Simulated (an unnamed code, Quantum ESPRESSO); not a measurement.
**MoP (P-6m2): electron–phonon coupling with Quantum ESPRESSO**

What λ does ph.x give for MoP (P-6m2), and how does it hang on the broadening? The first relaxation steps of the session are not shown, so no cell shown is the starting entry, unless a step says so.

Method: DFT PBE, scalar-relativistic, plane waves, PAW, in the first sound run; inputs show where later runs differ, in the unnamed code and Quantum ESPRESSO 7.5.

**1. The cell after earlier relaxation steps**

It takes space group P-6m2 (No. 187, hexagonal). Conventional cell: a = 3.241 Å, b = 3.241 Å, c = 3.194 Å, α = 90.00°, β = 90.00°, γ = 120.00°. Nearest to Mo lie 6 P at 2.46 Å. P has 6 Mo at 2.46 Å nearest. Farther neighbours are not listed.

Coordinates:

```cif
data_structure
_symmetry_space_group_name_H-M 'P 1'
_symmetry_Int_Tables_number 1
_cell_length_a 3.2413
_cell_length_b 3.2413
_cell_length_c 3.1942
_cell_angle_alpha 90.000
_cell_angle_beta 90.000
_cell_angle_gamma 120.000
_cell_volume 29.06
loop_
_atom_site_label
_atom_site_type_symbol
_atom_site_fract_x
_atom_site_fract_y
_atom_site_fract_z
_atom_site_occupancy
Mo1 Mo 0.00000 0.00000 0.00000 1
P2 P 0.33333 0.66667 0.50000 1
```

**2. Tight relaxation**

Residual forces and stress shift phonon frequencies, so the cell is relaxed again, with tight thresholds and the mesh and smearing of this input. Earlier relaxation steps are not shown.

File input.yaml:

```yaml
crystal:
  lattice:
    - [3.2413437326, 0.0, 0.0]
    - [-1.6206718663, 2.8070860149, 0.0]
    - [0.0, 0.0, 3.1941816377]
  atoms:
    - { symbol: Mo, position: [0.0, 0.0, 0.0] }
    - { symbol: P, position: [0.3333333333, 0.6666666667, 0.5] }
kpoints:
  mp_grid: { grid: [12, 12, 10] }
hamiltonian:
  xc: pbe
scf:
  occupations: { method: methfessel_paxton, width: 0.2 }
output:
  forces: true
  stress: true
  eigenvalues: true
relax:
  adjacent_minimum: "off"
  f_tol: 0.001
  max_steps: 60
  cell: { stress_tol: 0.01 }
```

Launch:

```bash
$ dft run input.yaml --threads 4 --pin off --max-ram 8192MiB --backend cpu --events-out ev --progress --plain --runs-dir out
```

Numbers of over 12 decimals in the logs are rounded to 6 here.

Log:

```text
[the first part of the log is left out]
  E_hartree    = 359.782307
  E_xc         = -247.243227
  E_vxc        = -292.870137  (∫ρ·V_xc dr)
  E_paw        = -3770.779613  (= ΣΔE_a)
  E_vpaw       = -151.632988  (= ΣTr[D̂ρ^β])
  E_aug_tail   = 0.000053  (compensation charges beyond the density's cutoff)
  E_ewald      = -1712.815819
  E_smearing   = -0.000286  (= −TS)
  E_closure    = 0.000000  (closes the sum)
  Σ components = -5713.064883   (vs F -5713.064883, Δ=0.00e0)
--- Forces (eV/Å), atoms counted from 1 ---
  atom   1  Mo    -0.00000000    -0.00000000     0.00000000
  atom   2  P     -0.00000000    -0.00000000    -0.00000000
  max |Σ_I F_I| component: 2.31e-16 eV/Å
--- Stress (GPa, compression-positive) ---
        0.006767       0.000000       0.000000
        0.000000       0.006767      -0.000000
        0.000000      -0.000000       0.000353
  P = ⅓ Tr σ = 0.0046 GPa (0.046 kbar)
--- Band table (eV; the first three rows and the last of 114) ---
  k-point 0: bands = ["-44.1921", "-18.3336", "-18.1397", "-18.1397", "3.1661", "12.9098", "13.7208", "13.7208", "16.3397", "17.2810", "17.2810", "21.0788", "21.0788", "22.4816"]
  k-point 1: bands = ["-44.1903", "-18.3616", "-18.1373", "-18.1373", "3.3264", "12.7038", "13.7962", "13.7962", "16.2727", "16.8886", "16.8886", "21.3679", "21.3679", "22.6221"]
  k-point 2: bands = ["-44.1854", "-18.4343", "-18.1309", "-18.1309", "3.7846", "11.9771", "13.9993", "13.9993", "16.1462", "16.1462", "16.4485", "21.4572", "21.4572", "22.9925"]
  k-point 113: bands = ["-44.1400", "-18.5398", "-18.3384", "-18.3108", "6.2298", "10.2176", "11.3432", "13.7929", "15.7303", "18.5375", "20.2137", "21.1364", "21.2529", "21.8922"]
--- Relaxed structure (2 steps of the walk, 2 accepted, 1 SCFs on fresh bases) ---
  F+E_penalty+E_count = -5713.06488349 eV   max|allowed force component| = 1.041e-17 eV/Å   (the final SCF, on the basis selected at the relaxed cell)
  cell:  # Å, volume = 29.0602 Å³
    - [3.241187, 0, 0]
    - [-1.620594, 2.806950, 0]
    - [0, 0, 3.194183]
  atoms:
    - { symbol: Mo, position: [0, -3.700743415524895e-17, 0] }
    - { symbol: P, position: [0.333333, 0.666667, 0.5] }
```

Run time: 4.2 s. Hardware: 4 threads of Arm Neoverse V1, shared host; peak memory 0.38 GiB; 15 s of CPU time.

Little changed from the start: no atom moved by 0.005 Å and no cell edge by 0.1 %.

Numbers from this step:

| Property | Result |
| --- | --- |
| pressure | 0.004629 GPa |
| volume per atom | 14.53 Å³ |
| metallic on mesh | yes |
| gap on the k-mesh | 0 eV |

The largest force is now zero by symmetry and the largest stress component 0.0068 GPa.

**3. Second program, ground state**

ph.x needs a tightly converged ground state on the same k mesh; the cell is that of the step before.

This step: DFT PBE, scalar-relativistic, plane waves, GBRV ultrasoft pseudopotentials (Quantum ESPRESSO 7.5).

File pw.in:

```
 &control
    calculation='scf',
    prefix='x',
    outdir='./tmp',
    pseudo_dir='./pseudo',
    tprnfor=.true.,
    tstress=.true.,
 /
 &system
    ibrav=4,
    celldm(1)=6.12495614,
    celldm(3)=0.98549784,
    nat=2,
    ntyp=2,
    ecutwfc=45.0,
    ecutrho=360.0,
    occupations='smearing',
    smearing='fd',
    degauss=0.00734986,
    nbnd=19,
 /
 &electrons
    conv_thr=1.0d-11,
    mixing_beta=0.5,
 /
ATOMIC_SPECIES
 Mo     95.9500  Mo.upf
 P      30.9738  P.upf
ATOMIC_POSITIONS crystal
 Mo     0.000000000   0.000000000   0.000000000
 P      0.333333333   0.666666667   0.500000000
K_POINTS automatic
 12 12 10 0 0 0
```

Launch:

```bash
$ OMP_NUM_THREADS=1 mpirun -n 4 pw.x -nk 4 -in pw.in > pw.x.log
```

Log:

```text
Program PWSCF v.7.5

     This program is part of the open-source Quantum ESPRESSO suite
     for quantum simulation of materials; please cite
         "P. Giannozzi et al., J. Phys.:Condens. Matter 21 395502 (2009);
         "P. Giannozzi et al., J. Phys.:Condens. Matter 29 465901 (2017);
         "P. Giannozzi et al., J. Chem. Phys. 152 154105 (2020);
     in publications or presentations arising from this work. More details at

     G-vector sticks info
     --------------------
     sticks:   dense  smooth     PW     G-vecs:    dense   smooth      PW
     Sum         931     463    151                22591     7927    1485

     Using Slab Decomposition

     bravais-lattice index     =            4
     lattice parameter (alat)  =       6.1250  a.u.
     unit-cell volume          =     196.1080 (a.u.)^3
     number of atoms/cell      =            2
     number of atomic types    =            2
     number of electrons       =        19.00
     number of Kohn-Sham states=           19
     kinetic-energy cutoff     =      45.0000  Ry
     charge density cutoff     =     360.0000  Ry
     scf convergence threshold =      1.0E-11
     mixing beta               =       0.5000
     number of iterations used =            8  plain     mixing
     Exchange-correlation=  SLA  PW   PBX  PBC
                           (   1   4   3   4   0   0   0)

     celldm(1)=   6.124956  celldm(2)=   0.000000  celldm(3)=   0.985498
     celldm(4)=   0.000000  celldm(5)=   0.000000  celldm(6)=   0.000000

     crystal axes: (cart. coord. in units of alat)
               a(1) = (   1.000000   0.000000   0.000000 )
               a(2) = (  -0.500000   0.866025   0.000000 )
               a(3) = (   0.000000   0.000000   0.985498 )

     reciprocal axes: (cart. coord. in units 2 pi/alat)
               b(1) = (  1.000000  0.577350 -0.000000 )
               b(2) = (  0.000000  1.154701  0.000000 )
               b(3) = (  0.000000 -0.000000  1.014716 )

     PseudoPot. # 1 for Mo read from file:
     ./pseudo/Mo.upf
     Pseudo is Ultrasoft + core correction, Zval = 14.0
     Using radial grid of  889 points,  6 beta functions with:
                l(1) =   0
                l(2) =   0
                l(3) =   1
                l(4) =   1
                l(5) =   2
                l(6) =   2
     Q(r) pseudized with  6 coefficients,  rinner =    1.000   1.000   1.000
                                                       1.000   1.000

     PseudoPot. # 2 for P  read from file:
     ./pseudo/P.upf
     Pseudo is Ultrasoft + core correction, Zval =  5.0
     Using radial grid of  903 points,  6 beta functions with:
                l(1) =   0
                l(2) =   0
                l(3) =   1
                l(4) =   1
                l(5) =   2
                l(6) =   2
     Q(r) pseudized with  8 coefficients,  rinner =    1.300   1.300   1.300
                                                       1.300   1.300

     atomic species   valence    mass     pseudopotential
     Mo               14.00    95.95000     Mo( 1.00)
     P                 5.00    30.97380     P ( 1.00)

     12 Sym. Ops. (no inversion) found

   Cartesian axes

     site n.     atom                  positions (alat units)
         1        Mo     tau(   1) = (   0.0000000   0.0000000   0.0000000  )
         2        P      tau(   2) = (  -0.0000000   0.5773503   0.4927489  )

     number of k points=   114  Fermi-Dirac smearing, width (Ry)=  0.0073

     Number of k-points >= 100: set verbosity='high' to print them.

     Dense  grid:    22591 G-vectors     FFT dimensions: (  40,  40,  40)

     Smooth grid:     7927 G-vectors     FFT dimensions: (  27,  27,  25)

     Initial potential from superposition of free atoms

     starting charge      18.9988, renormalised to      19.0000
     Starting wfcs are   17 randomized atomic wfcs +    2 random wfcs

     Self-consistent Calculation

     iteration #  1     ecut=    45.00 Ry     beta= 0.50
     Davidson diagonalization with overlap
     ethr =  1.00E-02,  avg # of iterations =  4.8

     Threshold (ethr) on eigenvalues was too large:
     Diagonalizing with lowered threshold

     Davidson diagonalization with overlap
     ethr =  1.29E-04,  avg # of iterations =  3.6

     total energy              =    -154.95472841 Ry
     estimated scf accuracy    <       0.02506751 Ry

     iteration #  2     ecut=    45.00 Ry     beta= 0.50
     Davidson diagonalization with overlap
     ethr =  1.32E-04,  avg # of iterations =  1.6

     total energy              =    -154.95630828 Ry
     estimated scf accuracy    <       0.00778420 Ry

     iteration #  3     ecut=    45.00 Ry     beta= 0.50
     Davidson diagonalization with overlap
     ethr =  4.10E-05,  avg # of iterations =  1.3

     total energy              =    -154.95763101 Ry
     estimated scf accuracy    <       0.00213277 Ry

     iteration #  4     ecut=    45.00 Ry     beta= 0.50
     Davidson diagonalization with overlap
     ethr =  1.12E-05,  avg # of iterations =  1.8

     total energy              =    -154.95788453 Ry
     estimated scf accuracy    <       0.00004303 Ry

     iteration #  5     ecut=    45.00 Ry     beta= 0.50
     Davidson diagonalization with overlap
     ethr =  2.26E-07,  avg # of iterations =  4.9

     total energy              =    -154.95791465 Ry
     estimated scf accuracy    <       0.00000146 Ry

     iteration #  6     ecut=    45.00 Ry     beta= 0.50
     Davidson diagonalization with overlap
     ethr =  7.68E-09,  avg # of iterations =  3.2

     total energy              =    -154.95791511 Ry
     estimated scf accuracy    <       0.00000005 Ry

     iteration #  7     ecut=    45.00 Ry     beta= 0.50
     Davidson diagonalization with overlap
     ethr =  2.73E-10,  avg # of iterations =  2.9

     total energy              =    -154.95791513 Ry
     estimated scf accuracy    <          3.4E-09 Ry

     iteration #  8     ecut=    45.00 Ry     beta= 0.50
     Davidson diagonalization with overlap
     ethr =  1.82E-11,  avg # of iterations =  2.9

     total energy              =    -154.95791513 Ry
     estimated scf accuracy    <          7.6E-11 Ry

     iteration #  9     ecut=    45.00 Ry     beta= 0.50
     Davidson diagonalization with overlap
     ethr =  3.99E-13,  avg # of iterations =  3.7

     End of self-consistent calculation

     Number of k-points >= 100: set verbosity='high' to print the bands.

     the Fermi energy is    17.1318 ev

!    total energy              =    -154.95791513 Ry
     estimated scf accuracy    <          5.0E-12 Ry
     smearing contrib. (-TS)   =      -0.00211145 Ry
     internal energy E=F+TS    =    -154.95580368 Ry

     The total energy is F=E-TS. E is the sum of the following terms:
     one-electron contribution =     -28.59037348 Ry
     hartree contribution      =      24.99983429 Ry
     xc contribution           =     -25.47562371 Ry
     ewald contribution        =    -125.88964077 Ry

     convergence has been achieved in   9 iterations

     Forces acting on atoms (cartesian axes, Ry/au):

     atom    1 type  1   force =     0.00000000    0.00000000    0.00000000
     atom    2 type  2   force =     0.00000000    0.00000000    0.00000000

     Total force =     0.000000     Total SCF correction =     0.000000

     Computing stress (Cartesian axis) and pressure

          total   stress  (Ry/bohr**3)                   (kbar)     P=       -3.15
  -0.00001566   0.00000000   0.00000000           -2.30        0.00        0.00
   0.00000000  -0.00001566  -0.00000000            0.00       -2.30       -0.00
   0.00000000  -0.00000000  -0.00003281            0.00       -0.00       -4.83

     Writing all to output data dir ./tmp/x.save/ :
     XML data file, charge density, pseudopotentials, collected wavefunctions

   JOB DONE.
```

Numbers from this step:

- pressure: -0.3143 GPa

With these potentials, mesh and smearing the cell is at -0.31 GPa.

(Part 1 of 4 ends here.)

[Logs are printed without paths, hosts, clocks, repeated set-up lines and the standing remarks that a program may print on its own settings, such as how far it seeks lower states.]

[Hosts, paths, dates, database ids (printed as entryN), source tags and the programs' standing remarks are cut or masked in the printed files.]
